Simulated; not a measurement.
The crystal is GaSe (layers cut from the bulk crystal).

The cell holds 8 atoms: 4 Se and 4 Ga. Its edges and angles: a = 3.709 Å, b = 3.709 Å, c = 48.300 Å, α = 90.0°, β = 90.0°, γ = 120.0°. It derives from GaSe. Regions: layer 1, 4 atoms (2 Se and 2 Ga); layer 2, 4 atoms (2 Se and 2 Ga). Vacuum lies along c.

```xyz
8
Lattice="3.7091 0.0000 0.0000 -1.8546 3.2122 0.0000 0.0000 0.0000 48.3000" Properties=species:S:1:pos:R:3
Se    0.0000    0.0000   17.8832
Ga    0.0000    2.1415   19.0637
Ga    0.0000    2.1415   21.4785
Se    0.0000    0.0000   22.6568
Se    0.0000    2.1415   25.6429
Ga    0.0000    0.0000   26.8212
Ga    0.0000    0.0000   29.2361
Se    0.0000    2.1415   30.4168
```

The structure was relaxed with PBEsol-D3(BJ). The runs that relaxed it are not among those shown.

Gaps computed with an electronic-structure code without a self-energy: PBEsol 1.61 eV, PBEsol+SOC 1.59 eV and HSE06 2.45 eV.

Q: What gap should G0W0 on PBEsol give (6×6×1 mesh, 765 empty bands, screening to 70 eV, PAW set soft_1 files)?

About 2.60 eV: on its mesh the run moves the gap from 1.67 eV by +0.93 eV. A band edge moves to another state on the way. Among the scalar-relativistic levels given, HSE06 is nearest (−0.15 eV). Bands and cutoff are finite, so the gap is not at the basis limit. The miss can reach some tenths of an eV and take either sign; the mesh is an error of its own. The mesh in the plane is coarse for a sheet; gap and any exciton binding can still move on denser ones. The many-body steps are scalar-relativistic: spin-orbit coupling is not in them.

Measured cost of this study's runs, whether or not they are used above (GaSe, 4 to 12 atoms, cutoff 420 eV), all on 1 × NVIDIA H100 80GB HBM3 (shared by up to 6 runs) with 3 threads of AMD EPYC 7R13 (Zen 3), shared host:

| run | level | k-mesh | empty bands | screening cutoff | frequencies | runs | wall time |
| --- | --- | --- | --- | --- | --- | --- | --- |
| SCF and bands | PBEsol | 6×6×1 | – | – | – | 3 | 10 to 15 s each |
| SCF | PBEsol | 9×9×1 | – | – | – | 3 | 8.3 to 17 s each |
| G0W0 | PBEsol | 6×6×1 | 207 to 1008 | 38 eV to 70 eV | contour deformation | 6 | 19 s to 2.2 min each |
| SCF and bands | HSE06 | 6×6×1 | – | – | – | 3 | 32 s to 2.8 min each |
| SCF and bands | PBEsol, spin-orbit | 6×6×1 | – | – | – | 3 | 5.9 to 18 s each |

[Paths, hosts, dates, memory and timing lines, banners, echoed tables and standing remarks are left out of the program output.]

[Logs are printed without paths, hosts, clocks, repeated set-up lines and the standing remarks that a program may print on its own settings, such as how far it seeks lower states.]

[Runs of the session that timed out or met a known fault of the program may be left out.]

[Cells called generated may have been cut or substituted from an entry of the Crystallography Open Database or the Materials Project.]

[Hosts, paths, dates, database ids (printed as entryN), source tags and the programs' standing remarks are cut or masked in the printed files.]
